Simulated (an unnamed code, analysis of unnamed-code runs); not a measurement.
# S_i (8-fold void) (−1) in a 54-atom cell of MgS (Fm-3m)

Wanted: the geometry of S_i (8-fold void) at charge −1 in MgS (Fm-3m), and the states that it brings. We take a cell of 54 host atoms with 1 S put in.

Program: the unnamed code. Level of theory: plane-wave PAW DFT, PBEsol; relaxation and single points of a defect supercell at fixed charge in a uniform background. Results are calculated unless marked as measured.

## (1) The structure

The cell holds 55 atoms: 27 Mg and 28 S. Cell: a = 10.992 Å, b = 10.992 Å, c = 10.992 Å, α = 60.0°, β = 60.0°, γ = 60.0°. It derives from MgS (space group Fm-3m). Nearest the centre at fractional (0.250, 0.250, 0.917): S55 at 0.00 Å, Mg25 at 2.24 Å, S2 at 2.24 Å, S12 at 2.24 Å, Mg19 at 2.24 Å, Mg7 at 2.24 Å, S24 at 2.24 Å, Mg29 at 2.24 Å. The cell carries charge −1.

As a file:

```xyz
55
Lattice="0.0000 7.7729 7.7729 7.7729 0.0000 7.7729 7.7729 7.7729 0.0000" Properties=species:S:1:pos:R:3 pbc="T T T"
Mg    0.0000    0.0000    0.0000
S     2.5910    2.5910    2.5910
Mg    2.5910    2.5910    0.0000
S     5.1819    5.1819    2.5910
Mg    5.1819    5.1819    0.0000
S     7.7729    7.7729    2.5910
Mg    2.5910    0.0000    2.5910
S     5.1819    2.5910    5.1819
Mg    5.1819    2.5910    2.5910
S     7.7729    5.1819    5.1819
Mg    7.7729    5.1819    2.5910
S    10.3638    7.7729    5.1819
Mg    5.1819    0.0000    5.1819
S     7.7729    2.5910    7.7729
Mg    7.7729    2.5910    5.1819
S    10.3638    5.1819    7.7729
Mg   10.3638    5.1819    5.1819
S    12.9548    7.7729    7.7729
Mg    0.0000    2.5910    2.5910
S     2.5910    5.1819    5.1819
Mg    2.5910    5.1819    2.5910
S     5.1819    7.7729    5.1819
Mg    5.1819    7.7729    2.5910
S     7.7729   10.3638    5.1819
Mg    2.5910    2.5910    5.1819
S     5.1819    5.1819    7.7729
Mg    5.1819    5.1819    5.1819
S     7.7729    7.7729    7.7729
Mg    7.7729    7.7729    5.1819
S    10.3638   10.3638    7.7729
Mg    5.1819    2.5910    7.7729
S     7.7729    5.1819   10.3638
Mg    7.7729    5.1819    7.7729
S    10.3638    7.7729   10.3638
Mg   10.3638    7.7729    7.7729
S    12.9548   10.3638   10.3638
Mg    0.0000    5.1819    5.1819
S     2.5910    7.7729    7.7729
Mg    2.5910    7.7729    5.1819
S     5.1819   10.3638    7.7729
Mg    5.1819   10.3638    5.1819
S     7.7729   12.9548    7.7729
Mg    2.5910    5.1819    7.7729
S     5.1819    7.7729   10.3638
Mg    5.1819    7.7729    7.7729
S     7.7729   10.3638   10.3638
Mg    7.7729   10.3638    7.7729
S    10.3638   12.9548   10.3638
Mg    5.1819    5.1819   10.3638
S     7.7729    7.7729   12.9548
Mg    7.7729    7.7729   10.3638
S    10.3638   10.3638   12.9548
Mg   10.3638   10.3638   10.3638
S    12.9548   12.9548   12.9548
S     9.0683    9.0683    3.8864
```

The host's dielectric constants go in as inputs: 5.53 for the electrons alone, 14.81 with the ions, from a response run on this crystal (DFPT, PBEsol) at that run's own cell.

The cell's shortest repeat is 11.0 Å.

The total moment is held at 1 μB.

## (2) Relaxing the atoms, PBEsol

Random displacements of about 0.05 Å break the site symmetry at the start, so that the relaxation can reach a distorted minimum if there is one. Forces are taken at the zone centre alone. The cell holds 1 electron more than the neutral one, with a uniform background that keeps it neutral on the whole. The electron count is odd, so at least one spin is unpaired; this run locks the moment at 1 μB.

qm1_M1.relax_smeared/input.yaml reads:

```yaml
crystal:
  lattice:
    - [0.0, 2.59095128, 2.59095128]
    - [2.59095128, 0.0, 2.59095128]
    - [2.59095128, 2.59095128, 0.0]
  atoms:
    - { symbol: Mg, position: [0.0, 0.0, 0.0] }
    - { symbol: S, position: [0.5, 0.5, 0.5] }
  supercell: [3, 3, 3]
  defects: [{ interstitial: { symbol: S, position: [0.25, 0.25, 0.916667] } }]
total_charge: -1
basis:
  ecutwfc: 420
  xc_grid: 2
hamiltonian:
  xc: pbesol
kpoints:
  mp_grid: { grid: [1, 1, 1] }
magnetization:
  spin_polarized: true
  initial_magnetization: 1
  spin_locking: { lock_magnetization: hard }
scf:
  occupations: { method: fermi_dirac, width: 0.01 }
  max_iter: 80
output:
  forces: true
  charged_corrections: { epsilon: 5.53, static_epsilon: 14.81 }
relax:
  f_tol: 0.01
  max_steps: 80
  random_displacement: { amplitude: 0.05, seed: 8959 }
checkpoint:
  write: "../qm1_M1.relax_smeared.run"
  compress: false
  write_wavefunctions: true
  write_every: 100000
```

Launch:

```bash
dft run input.yaml --threads 4 --pin off --max-ram 7536MiB --backend cpu --events-out ev --progress --plain --runs-dir out
```

Numbers of over 12 decimals in the logs are rounded to 6 here.

What it wrote:

```text
[... repeated set-up lines and file paths are left out, and long positions are rounded to six places ...]
Engine: dft, aarch64-unknown-linux-gnu
Pseudopotentials: kind: paw
Pseudopotential: Mg, paw, valence charge 10, recommended cutoff 420 eV (normal), Mg.paw
Pseudopotential: S, paw, valence charge 6, recommended cutoff 420 eV (normal), S.paw
Functional definition: PBEsol
  exchange = pbesol_x
  correlation = pbesol_c
Crystal: 55 atoms, lattice volume = 939.229 Å³
Basis set: ecut = 420 eV, 18197 PW (Γ), exchange–correlation on 150×150×150 points (8 copies of the dense FFT grid, shifted against one another)
Bands: 275, of which v1, the nominal top of the filled ones, is band 220 counted from 1 (219 counted from 0)
Symmetry: 1 space group operations
k-points: 1
Non-local potential: Mg, projectors of the file, l = 0: 3, l = 1: 2, l = 2: 1
Non-local potential: S, projectors of the file, l = 0: 2, l = 1: 2, l = 2: 2
PAW form: soft (Blöchl's): semilocal exchange-correlation on the pseudo side does not see the compensation charge
PAW frozen core: Mg, regenerated for the run's functional, and the local potential with it (the file was generated under x = pbe(κ = 0.804, μ = 0.219515), c = pbe(β = 0.066725))
PAW frozen core: S, regenerated for the run's functional, and the local potential with it (the file was generated under x = pbe(κ = 0.804, μ = 0.219515), c = pbe(β = 0.066725))
PAW one-centre angular grid: Mg, 110 points (default); XC on 64 Gauss nodes
PAW one-centre angular grid: S, 110 points (default); XC on 64 Gauss nodes
Initial density: superposition of atomic densities (chi_scale 0.1, normalization cell, long waves kept (reshape's long-wave potential 0.16 eV rms))
Starting moments: Σ|m| = 1 μB on 55 of 55 sites
Initial wavefunctions: pseudopotential atomic-orbital guess
Functional: x = pbesol(κ = 0.804, μ = 0.123457), c = pbesol(β = 0.046)
iter 1 solved again at ethr=1.96e-3 eV; its pass at ethr=3.10e-3 eV (dr2=8.62e0 eV) is discarded
SCF iter   1: F=—  HF=-76459.291534 eV  |F-HF|=—  |Δ(HF+E_count)|=         —  Δρ=1.79e-2 (↑1.58e-2 ↓1.79e-2)  dr2=8.59e0  dr2_m=7.90e-2  M=1.000 μB ∫|m|=1.016 μB  β_m=0.30  ethr=1.96e-3  ⟨swp⟩=18.0  Hψ=5809  notcnv=0  defer=11
preconditioner: auto → Resta (q_TF=auto, 2.403 Å⁻¹)  ε∞=4.2  [insulator: Δε(μ)=0.201 eV  Ē_g=10.157 eV  σ=0.010 eV  W_gap=1.00  n_scr=228 (ndim 8)  ℏωp=18.1 eV  f_vac=0.000  D(μ)=0.01/eV (n_scr^D=0)  ε∞_Penn≈4.2]
spin=Collinear: Resta preconditioning applied to the charge; magnetization (m = ρ↑ − ρ↓) channel mixes plain (no charge-response kernel on spin).
SCF iter   2: F=—  HF=-76458.445532 eV  |F-HF|=—  |Δ(HF+E_count)|=   8.46e-1  Δρ=1.28e-2 (↑1.14e-2 ↓1.28e-2)  dr2=4.23e0  dr2_m=4.42e-2  M=1.000 μB ∫|m|=1.024 μB  β_m=0.64  ethr=1.96e-3  ⟨swp⟩=2.0  Hψ=648  notcnv=0  defer=50
SCF iter   3: F=—  HF=-76458.316559 eV  |F-HF|=—  |Δ(HF+E_count)|=   1.29e-1  Δρ=1.83e-3 (↑1.82e-3 ↓1.83e-3)  dr2=9.53e-2  dr2_m=8.14e-4  M=1.000 μB ∫|m|=1.091 μB  β_m=0.76  ethr=9.65e-4  ⟨swp⟩=2.5  Hψ=779  notcnv=0  defer=87
SCF iter   4: F=—  HF=-76458.354763 eV  |F-HF|=—  |Δ(HF+E_count)|=   3.82e-2  Δρ=4.00e-4 (↑4.00e-4 ↓3.66e-4)  dr2=8.34e-3  dr2_m=5.61e-5  M=1.000 μB ∫|m|=1.094 μB  β_m=0.75  ethr=2.17e-5  ⟨swp⟩=3.0  Hψ=828  notcnv=0  defer=96
SCF iter   5: F=—  HF=-76458.355587 eV  |F-HF|=—  |Δ(HF+E_count)|=   8.24e-4  Δρ=1.38e-4 (↑1.27e-4 ↓1.38e-4)  dr2=5.13e-4  dr2_m=1.26e-5  M=1.000 μB ∫|m|=1.095 μB  β_m=0.88  ethr=1.90e-6  ⟨swp⟩=2.0  Hψ=724  notcnv=0  defer=96
SCF iter   6: F=—  HF=-76458.355805 eV  |F-HF|=—  |Δ(HF+E_count)|=   2.18e-4  Δρ=2.84e-5 (↑2.57e-5 ↓2.84e-5)  dr2=3.82e-5  dr2_m=3.39e-7  M=1.000 μB ∫|m|=1.095 μB  β_m=0.88  ethr=1.17e-7  ⟨swp⟩=2.0  Hψ=758  notcnv=0  defer=96
SCF iter   7: F=—  HF=-76458.355814 eV  |F-HF|=—  |Δ(HF+E_count)|=   8.61e-6  Δρ=8.71e-6 (↑7.99e-6 ↓8.71e-6)  dr2=5.12e-6  dr2_m=3.45e-8  M=1.000 μB ∫|m|=1.095 μB  β_m=0.89  ethr=8.70e-9  ⟨swp⟩=2.0  Hψ=678  notcnv=0  defer=96
SCF iter   8: F=-76458.355813 eV  HF=-76458.355814 eV  |F-HF|=2.19e-7  |Δ(HF+E_count)|=   8.38e-8  Δρ=2.87e-6 (↑2.65e-6 ↓2.87e-6)  dr2=5.07e-7  dr2_m=5.21e-9  M=1.000 μB ∫|m|=1.095 μB  ethr=5.69e-10  ⟨swp⟩=4.0  Hψ=1349  notcnv=0
SCF 1 converged in 8 iterations: F = -76458.355813 eV  dr2 = 5.07e-7
  greatest PAW one-centre occupation: 1.000 electrons in one spin orbital (limit 2), on the Mg atom at site 28 (counted from 0), in its partial waves of l = 0
relax step   1: F+E_penalty+E_count = -76458.35581344 eV  Δ(F+E_penalty+E_count) = +0.000e0 eV  max|allowed force component| = 3.213e0 eV/Å  Δτ_max = 0.0000 Å  (8 SCF iters, dr2 threshold 2.50e-6 eV, accepted)
[... the SCF cycles and remarks between the steps are left out from here to the last step ...]
relax step   2: F+E_penalty+E_count = -76461.84161291 eV  Δ(F+E_penalty+E_count) = -3.486e0 eV  max|allowed force component| = 2.045e0 eV/Å  Δτ_max = 0.1956 Å  (5 SCF iters, dr2 threshold 1.00e-4 eV, accepted)
relax step   3: F+E_penalty+E_count = -76463.66565404 eV  Δ(F+E_penalty+E_count) = -1.824e0 eV  max|allowed force component| = 7.495e-1 eV/Å  Δτ_max = 0.1971 Å  (5 SCF iters, dr2 threshold 1.00e-4 eV, accepted)
relax step   4: F+E_penalty+E_count = -76464.13854229 eV  Δ(F+E_penalty+E_count) = -4.729e-1 eV  max|allowed force component| = 3.725e-1 eV/Å  Δτ_max = 0.1968 Å  (5 SCF iters, dr2 threshold 7.55e-5 eV, accepted)
relax step   5: F+E_penalty+E_count = -76464.30563513 eV  Δ(F+E_penalty+E_count) = -1.671e-1 eV  max|allowed force component| = 2.082e-1 eV/Å  Δτ_max = 0.2000 Å  (6 SCF iters, dr2 threshold 1.86e-5 eV, accepted)
relax step   6: F+E_penalty+E_count = -76464.40137054 eV  Δ(F+E_penalty+E_count) = -9.574e-2 eV  max|allowed force component| = 2.606e-1 eV/Å  Δτ_max = 0.1995 Å  (6 SCF iters, dr2 threshold 1.07e-5 eV, accepted)
relax step   7: F+E_penalty+E_count = -76464.50341386 eV  Δ(F+E_penalty+E_count) = -1.020e-1 eV  max|allowed force component| = 1.964e-1 eV/Å  Δτ_max = 0.2000 Å  (6 SCF iters, dr2 threshold 2.12e-5 eV, accepted)
relax step   8: F+E_penalty+E_count = -76464.50425364 eV  Δ(F+E_penalty+E_count) = -8.398e-4 eV  max|allowed force component| = 2.756e-1 eV/Å  Δτ_max = 0.1619 Å  (5 SCF iters, dr2 threshold 2.19e-5 eV, accepted)
relax step   9: F+E_penalty+E_count = -76464.51508935 eV  Δ(F+E_penalty+E_count) = -1.084e-2 eV  max|allowed force component| = 4.173e-2 eV/Å  Δτ_max = 0.0824 Å  (5 SCF iters, dr2 threshold 4.31e-5 eV, accepted)
relax step  10: F+E_penalty+E_count = -76464.51600211 eV  Δ(F+E_penalty+E_count) = -9.128e-4 eV  max|allowed force component| = 1.358e-2 eV/Å  Δτ_max = 0.0222 Å  (6 SCF iters, dr2 threshold 1.09e-7 eV, accepted)
SCF iter   1: F=—  HF=-76464.516353 eV  |F-HF|=—  |Δ(HF+E_count)|=         —  Δρ=7.39e-5 (↑5.57e-5 ↓7.39e-5)  dr2=1.41e-4  dr2_m=6.60e-6  M=1.000 μB ∫|m|=1.084 μB  β_m=0.30  ethr=3.05e-7  ⟨swp⟩=5.0  Hψ=1156  notcnv=0  defer=96
SCF iter   2: F=—  HF=-76464.516347 eV  |F-HF|=—  |Δ(HF+E_count)|=   5.31e-6  Δρ=5.37e-5 (↑4.03e-5 ↓5.37e-5)  dr2=6.47e-5  dr2_m=3.72e-6  M=1.000 μB ∫|m|=1.084 μB  β_m=0.63  ethr=3.22e-8  ⟨swp⟩=2.0  Hψ=695  notcnv=0  defer=96
SCF iter   3: F=—  HF=-76464.516219 eV  |F-HF|=—  |Δ(HF+E_count)|=   1.28e-4  Δρ=7.71e-6 (↑7.18e-6 ↓7.71e-6)  dr2=1.81e-6  dr2_m=9.94e-8  M=1.000 μB ∫|m|=1.084 μB  β_m=0.74  ethr=1.47e-8  ⟨swp⟩=2.0  Hψ=694  notcnv=0  defer=96
SCF iter   4: F=—  HF=-76464.516220 eV  |F-HF|=—  |Δ(HF+E_count)|=   1.68e-7  Δρ=1.85e-6 (↑1.74e-6 ↓1.85e-6)  dr2=1.77e-7  dr2_m=3.58e-9  M=1.000 μB ∫|m|=1.084 μB  β_m=0.85  ethr=4.13e-10  ⟨swp⟩=2.0  Hψ=797  notcnv=0  defer=96
SCF iter   5: F=-76464.516220 eV  HF=-76464.516220 eV  |F-HF|=5.25e-9  |Δ(HF+E_count)|=   1.54e-8  Δρ=4.93e-7 (↑4.31e-7 ↓4.93e-7)  dr2=1.31e-8  dr2_m=1.63e-10  M=1.000 μB ∫|m|=1.084 μB  ethr=2.28e-11  ⟨swp⟩=3.5  Hψ=1395  notcnv=0
SCF 11 converged in 5 iterations: F = -76464.516220 eV  dr2 = 1.31e-8
relax step  11: F+E_penalty+E_count = -76464.51621964 eV  Δ(F+E_penalty+E_count) = -2.175e-4 eV  max|allowed force component| = 4.268e-4 eV/Å  Δτ_max = 0.0044 Å  (5 SCF iters, accepted)
NSCF: frozen V_eff on 1 k-points
the band table was solved once a step of the walk had ended and its energy, with any forces and stress, was formed, with the checks that follow a solve (2121 applications of the Hamiltonian). They found nothing against the state; [...]
SCF converged after 5 iterations
Magnetization: 1.0000 μB (220.0000 up, 219.0000 down)
Absolute magnetization: 1.0832 μB (∫|ρ↑−ρ↓|, with the PAW one-centre terms)
Spin contamination: 0.0014 ħ² per cell (⟨S²⟩ above its minimum at these occupations)
Per-site moments (μB) at R_I (Å): [(0.000792969, 1.020022), (0.010817, 1.020110), (0.000793175, 1.020016), [... 52 left out ...]
Free energy (F): -76464.516220 eV
Harris-Foulkes:  -76464.516220 eV  (|F-HF|=5.25e-9)
Internal energy: -76464.516220 eV  (E = F + TS)
E sigma→0 (E₀):  -76464.516220 eV
Fermi energy:    9.795980 (↑ 9.980810, ↓ 8.463164) eV
--- Per-component energies (eV) ---
  E_band       = -8755.730882
  E_kinetic    = 5167.155391
  E_local      = -44810.216655  (includes V_loc(G=0)·N_el)
  E_nonlocal   = 3384.185246
  E_hartree    = 15957.090238
  E_xc         = -3534.462889
  E_vxc        = -3541.314072  (∫ρ·V_xc dr)
  E_paw        = -23955.963166  (= ΣΔE_a)
  E_vpaw       = -869.722033  (= ΣTr[D̂ρ^β])
  E_aug_tail   = -0.000033  (compensation charges beyond the density's cutoff)
  E_ewald      = -28675.628214
  E_core_change = 3.323862  (= ΣΔE_core)
  E_smearing   = -0.000000  (= −TS)
  E_closure    = -0.000000  (closes the sum)
  E_deformation_potential = -13.909375  (in the stress; not in F)
  Σ components = -76464.516220   (vs F -76464.516220, Δ=0.00e0)
--- Forces (eV/Å), atoms counted from 1 ---
  atom   1  Mg    -0.00001638    -0.00010735     0.00028115
  atom   2  S      0.00005207     0.00022312    -0.00001760
  [... 3 atoms left out ...]
  atom   6  S      0.00001110    -0.00003418    -0.00012111
  atom   7  Mg    -0.00021518     0.00019430     0.00014199
  [... 1 atom left out ...]
  atom   9  Mg    -0.00019654     0.00007682     0.00004964
  [... 2 atoms left out ...]
  atom  12  S      0.00006897     0.00004449     0.00042696
  [... 6 atoms left out ...]
  atom  19  Mg     0.00026240    -0.00020336     0.00000274
  [... 4 atoms left out ...]
  atom  24  S      0.00025439    -0.00018743    -0.00012199
  atom  25  Mg     0.00002046    -0.00008652    -0.00007713
  [... 3 atoms left out ...]
  atom  29  Mg     0.00025536    -0.00002022    -0.00012343
  [... 25 atoms left out ...]
  atom  55  S      0.00001696    -0.00029508    -0.00024005
  max |Σ_I F_I| component: 1.16e-5 eV/Å
--- Charged-cell corrections in eV (Makov–Payne, q = -1.000 e, ε = 14.810) ---
  F (periodic)     = -76464.516220  (uncorrected; the corrections below are reported, never added to it)
  E_corr1          = +0.143378  (monopole, q²α_M/2εL)
  F Makov-Payne    = -76464.372842  (F + E_corr1; no measured alignment; for a localised charge, not one spread in a band: unchecked)
  no potential alignment in this run, which stands beside a crystal: run the host's input off dft write-host-input, and read the two finished runs by dft place-levels (neither reads a slab, a wire or a sheet, whose cell leaves a vacuum)
--- Band table (eV) ---
  k-point 0 ↑: bands = ["-67.8502", "-67.8502", "-67.8502", "-67.8501", [... 267 left out ...] "14.3192", "14.3475", "14.3488", "14.3904"]
  k-point 0 ↓: bands = ["-67.8494", "-67.8493", "-67.8493", "-67.8493", [... 267 left out ...] "14.3289", "14.3529", "14.3652", "14.4145"]
--- Relaxed structure (11 steps of the walk, 11 accepted, 0 SCFs on fresh bases) ---
  F+E_penalty+E_count = -76464.51621964 eV   max|allowed force component| = 4.268e-4 eV/Å
  atoms:
    - { symbol: Mg, position: [-0.004614, 0.003491, -0.000915] }
    - { symbol: S, position: [0.151037, 0.165789, 0.183185] }
    [... 3 atoms left out ...]
    - { symbol: S, position: [0.151046, 0.165785, 0.832664] }
    - { symbol: Mg, position: [0.007545, 0.330455, -0.002662] }
    [... 1 atom left out ...]
    - { symbol: Mg, position: [-0.004621, 0.332199, 0.334723] }
    [... 2 atoms left out ...]
    - { symbol: S, position: [0.151037, 0.516298, 0.832672] }
    [... 6 atoms left out ...]
    - { symbol: Mg, position: [0.317399, -0.012704, 0.013990] }
    [... 4 atoms left out ...]
    - { symbol: S, position: [0.620353, 0.126188, 0.793073] }
    - { symbol: Mg, position: [0.317387, 0.347110, 0.013997] }
    [... 3 atoms left out ...]
    - { symbol: Mg, position: [0.317397, 0.347103, 0.654185] }
    [... 25 atoms left out ...]
    - { symbol: S, position: [0.370569, 0.209447, 0.876336] }
```

Wall time 3.1 min (4 threads of Arm Neoverse N1, shared host); peak memory 1.7 GiB; 12 min of CPU time.

Step by step:

| step | energy less that of the first step (eV) | largest force component (eV/Å) |
| --- | --- | --- |
| 1 | 0.0000 | 3.2135 |
| 2 | -3.4858 | 2.0453 |
| 3 | -5.3098 | 0.7495 |
| 4 | -5.7827 | 0.3725 |
| 5 | -5.9498 | 0.2082 |
| 6 | -6.0456 | 0.2606 |
| 7 | -6.1476 | 0.1964 |
| 8 | -6.1484 | 0.2756 |
| 9 | -6.1593 | 0.0417 |
| 10 | -6.1602 | 0.0136 |
| 11 | -6.1604 | 0.0004 |

The atoms that moved most (Å, from the sites as typed, ahead of the random displacement, the mean shift of all atoms taken out):

| atom | dx | dy | dz | length |
| --- | --- | --- | --- | --- |
| S55 | -0.625 | 0.625 | 0.625 | 1.083 |
| S24 | -0.624 | 0.624 | 0.624 | 1.081 |
| Mg25 | 0.219 | -0.014 | -0.014 | 0.220 |
| Mg19 | 0.014 | -0.014 | -0.219 | 0.220 |
| Mg29 | 0.014 | -0.219 | -0.014 | 0.220 |
| Mg37 | 0.034 | 0.172 | -0.034 | 0.179 |
| Mg47 | 0.034 | -0.034 | 0.172 | 0.179 |
| Mg41 | -0.172 | -0.034 | -0.034 | 0.179 |

The largest force component ends at 0.0004 eV/Å, within the tolerance of 0.01 eV/Å. The energy fell by 6.16 eV, counted from the randomly displaced start.

Neighbours of S55 at the end:

| atom | distance (Å) |
| --- | --- |
| S24 | 2.242 |
| Mg25 | 2.333 |
| Mg19 | 2.333 |
| Mg29 | 2.333 |
| S2 | 2.972 |
| S12 | 2.972 |
| S6 | 2.972 |
| Mg7 | 3.258 |

(Continued in part 2 of 2.)

[Logs are printed without paths, hosts, clocks, repeated set-up lines and the standing remarks that a program may print on its own settings, such as how far it seeks lower states.]

[Hosts, paths, dates, database ids (printed as entryN), source tags and the programs' standing remarks are cut or masked in the printed files.]

[A defect's name tells the site on which it was built; relaxed atoms can leave that site.]

[For some hosts the program warned that the k-mesh of the response run may be too coarse for force constants and the static dielectric constant; such warnings are not shown here.]
